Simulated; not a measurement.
# SiC (F-43m): V_Si-N_C, q = −3, part 2 of 2

Wanted: the geometry of V_Si-N_C at charge −3 in SiC (F-43m), and the states that it brings. We take a cell of 54 host atoms with 1 site emptied and N put on another atom's site.

Plane-wave PAW DFT, r2SCAN; relaxation and single points of a defect supercell at fixed charge in a uniform background.

So far: Starting point; Relaxing the atoms, r2SCAN.

## Step 3: Single point

Level of this step: plane-wave PAW DFT, r2SCAN; single point of a charged defect supercell on the structure relaxed with r2SCAN; PAW set soft_1.

This run also reports how far each state near the gap is spread.

The input, qm3.point/input.yaml:

```yaml
crystal:
  checkpoint: "../qm3.relax.run"
  host: checkpoint
total_charge: -3
basis:
  ecutwfc: 500
  xc_grid: 2
hamiltonian:
  xc: r2scan
  pseudopotentials: { kind: paw, paw: { folder: soft_1 } }
kpoints:
  mp_grid: { grid: [2, 2, 2], shift: [0.5, 0.5, 0.5] }
scf:
  occupations: { method: fixed }
  max_iter: 60
output:
  forces: true
  eigenvalues: true
  charged_corrections:
    epsilon: 7.06
    static_epsilon: 10.43
    defect_position: [0.375, 0.541667, 0.708333]
  eigenstates: { localisation: true }
  populations: true
checkpoint:
  read: "../qm3.relax.run"
  write: "../qm3.point.run"
  compress: false
  write_wavefunctions: false
  write_every: 100000
```

Launch:

```sh
dft run input.yaml --threads 4 --pin off --max-ram 7536MiB --backend cpu --events-out ev --progress --plain --runs-dir out
```

Numbers of over 12 decimals in the logs are rounded to 6 here.

The program printed:

```text
[...]
crystal.checkpoint: the structure is that of <dir>, a `relax` run, at its step 6: its result, under r2scan at a charge of -3 e; 53 atoms read, 0 with a starting moment; crystal.structure_sha256 for this input is
[...]
Crystal: 53 atoms, lattice volume = 558.142 Å³
Basis set: ecut = 500 eV, 14163 PW (Γ), exchange–correlation on 144×144×144 points (8 copies of the dense FFT grid, shifted against one another)
Bands: 161, of which v1, the nominal top of the filled ones, is band 108 counted from 1 (107 counted from 0)
Symmetry: 1 space group operations
[...]
k-points: 4 of 8 (time reversal used)
[...]
SCF iter   1: F=—  HF=-23524.371836 eV  |F-HF|=—  |Δ(HF+E_count)|=         —  Δρ=1.30e-6  dr2=1.26e-8  dr2_τ=1.75e-10  ethr=1.84e-11  ⟨swp⟩=3.0  Hψ=1515  notcnv=0
[...]
SCF iter   2: F=-23524.371836 eV  HF=-23524.371836 eV  |F-HF|=1.60e-9  |Δ(HF+E_count)|=   3.04e-9  Δρ=8.60e-7  dr2=5.79e-9  dr2_τ=7.54e-11  ethr=5.81e-12  ⟨swp⟩=3.0  Hψ=1125  notcnv=0
SCF 1 converged in 2 iterations: F = -23524.371836 eV  dr2 = 5.79e-9
[...]
SCF converged after 2 iterations
Free energy (F): -23524.371836 eV
[...]
Internal energy: -23524.371836 eV  (E = F + TS)
E sigma→0 (E₀):  -23524.371836 eV
Fermi energy:    10.715088 eV
[...]
--- Forces (eV/Å), atoms counted from 1 ---
  atom   1  Si     0.00527679    -0.00130255     0.00219812
  atom   2  C     -0.00112983     0.00285981     0.00155276
  [... 14 atoms left out ...]
  atom  17  Si     0.00316517    -0.00350109    -0.00497909
  atom  18  C     -0.00327865     0.00263752    -0.00463083
  [... 6 atoms left out ...]
  atom  25  Si    -0.00328955    -0.00133287    -0.00010154
  [... 3 atoms left out ...]
  atom  29  Si    -0.00080682     0.00467483    -0.00288191
  atom  30  N     -0.01254698     0.01475940    -0.00921252
  [... 2 atoms left out ...]
  atom  33  Si    -0.00442131    -0.00274409     0.00423852
  atom  34  C     -0.00813902     0.00269360     0.00017473
  atom  35  C     -0.00577989     0.00922931    -0.00417364
  [... 10 atoms left out ...]
  atom  46  Si     0.00039555    -0.00121825    -0.00490263
  [... 3 atoms left out ...]
  atom  50  Si    -0.00480242    -0.00451873     0.00362684
  [... 3 atoms left out ...]
  max |Σ_I F_I| component: 4.04e-3 eV/Å
--- Charged-cell corrections in eV (Makov–Payne, q = -3.000 e, ε = 7.060 of the electrons, 10.430 with the ions) ---
[...]
E_corr1          = +3.219717  (monopole, q²α_M/2εL)
  F Makov-Payne    = n/a  (the rows are of the electrons' constant alone; dft place-levels tells what screens the charge)
[...]
--- Band table (eV) ---
[...]
[... further k-points left out ...]
--- Löwdin populations: 53 sites ---
  site symbol       q [e]
     0     Si      2.9869
     1      C      4.9973
  [... 14 atoms left out ...]
    16     Si      2.9793
    17      C      5.0810
  [... 6 atoms left out ...]
    24     Si      2.8858
  [... 3 atoms left out ...]
    28     Si      2.8851
    29      N      5.9148
  [... 2 atoms left out ...]
    32     Si      2.9794
    33      C      5.0809
    34      C      5.0784
  [... 10 atoms left out ...]
    45     Si      2.8858
  [... 3 atoms left out ...]
    49     Si      2.9787
  [... 3 atoms left out ...]
  spilling = 0.011340 (of n_electrons = 216.000000)
```

The job ended after 16 s (4 threads of Arm Neoverse V2, shared host; peak memory 2.4 GiB; 63 s of CPU time).

States next to the filling edge at the first k-point, on the run's own zero (eigenstates.tsv). The participation number counts the atoms that a state is spread over, of 53; bands count from 0.

```
spin  band  energy (eV)  occupation  participation  largest share on  share
both   102        8.289        2.00           31.7               C35   0.07
both   103        8.665        2.00           35.3               C35   0.05
both   104        8.688        2.00           33.0               C14   0.06
both   105        9.384        2.00           11.2               N30   0.18
both   106       10.361        2.00            5.8               C35   0.37
both   107       10.715        2.00            5.1               C18   0.31
both   108       11.787        0.00           46.2               Si9   0.03
both   109       11.846        0.00           47.3              Si36   0.03
both   110       11.867        0.00           46.0              Si19   0.03
both   111       12.582        0.00           45.3              Si48   0.04
both   112       12.598        0.00           43.3              Si19   0.04
```

Under r2SCAN at the first k-point of a 2×2×2 shifted mesh, the highest filled state is spread over 5 of 53 atoms, and the lowest empty one, 1.07 eV above it, is spread over 46 of 53 atoms.

Valence electrons by atom (Löwdin), nearest atoms first, with the excess over far atoms of the same element, which can also hold differences between inequivalent host sites (the log counts sites from 0):

| atom | distance from the centre (Å) | electrons | excess |
| --- | --- | --- | --- |
| N30 | 1.17 | 5.915 | - |
| Si46 | 2.33 | 2.886 | -0.108 |
| Si29 | 2.33 | 2.885 | -0.109 |
| Si25 | 2.33 | 2.886 | -0.108 |
| C34 | 2.48 | 5.081 | 0.080 |
| C35 | 2.48 | 5.078 | 0.077 |
| C18 | 2.48 | 5.081 | 0.080 |
| Si33 | 3.17 | 2.979 | -0.014 |

From the caveats of place-levels on the r2SCAN run of this state at a 2×2×2 shifted mesh, each cut to its opening words:

- charge −3: it parts from the run at its places by a charge that spreads by about 1.3 Å along one vector (1.3 Å or more is wide), by its potential at epsilon 7.06, taken [...]
- charge −3: a band-filling correction moves a carrier to the host's band edge, which changes its energy by -1.491 eV
- charge −3: its alignment with the host at atomic sites is doubtful: the mean over the far sites moves by +0.0864 eV from their farther parts to their nearer, more than [...]
- charge −3: the far atoms show a dipole or second moment of the defect's charge, for which the correction takes or leaves out 1.571 eV: further moments aren't read, and [...]
- charge −3: its displacements don't fall off away from the defect: farther atoms stand 0.023 Å off the host's places

## Step 4: Results

| Item | Value |
| --- | --- |
| charge | −3 |
| total moment | none, the run has no spin polarisation |
| energy gained in the first finished relaxation of this state as set up | 3.46 eV, from the randomly displaced start |
| largest displacement from the ideal sites | 0.23 Å |
| atoms nearest to the centre | N 1.17, Si 2.33, Si 2.33, Si 2.33, C 2.48, C 2.48, C 2.48 Å |
| highest filled state at the first k-point | spread over 5 of 53 atoms |
| lowest empty state at the first k-point | 1.07 eV above it, spread over 46 of 53 atoms |

At charge −3 the cell relaxes by 3.46 eV from its start (a figure that depends in part on that start) in its first finished relaxation; after the last one (r2SCAN) atoms stand up to 0.23 Å from the ideal sites; at the first k-point the highest filled state is spread over 5 of 53 atoms and the lowest empty one lies 1.07 eV above it. place-levels (r2SCAN) holds charge −3 at 0 μB (lowest) and 2 μB (0.52 eV over the lowest), and puts (−2/−3) at 1.71 eV (with band filling) (no change of the lowest state) above the valence top, with a gap of 1.71 eV. The energy fell by 3.464 eV from the randomly displaced start; against the sites as typed, N30 ends farthest off, by 0.23 Å, once the mean shift is taken out. Against a neutral run at the same places, place-levels reads the difference in charge as wide (1.34 Å where it is widest against the cell, wide from 1.31 Å); the carrier so read can be that of either run. Under r2SCAN at a 2×2×2 shifted mesh, the place-levels run that reads this state adds a band-filling term of -1.49 eV, which it does where it finds carriers beyond a band edge of the host. What this leaves open: r2SCAN makes the gap too small and tends to spread out bound carriers.

[Logs are printed without paths, hosts, clocks, repeated set-up lines and the standing remarks that a program may print on its own settings, such as how far it seeks lower states.]

[Hosts, paths, dates, database ids (printed as entryN), source tags and the programs' standing remarks are cut or masked in the printed files.]

[A defect's name tells the site on which it was built; relaxed atoms can leave that site.]

[For some hosts the program warned that the k-mesh of the response run may be too coarse for force constants and the static dielectric constant; such warnings are not shown here.]
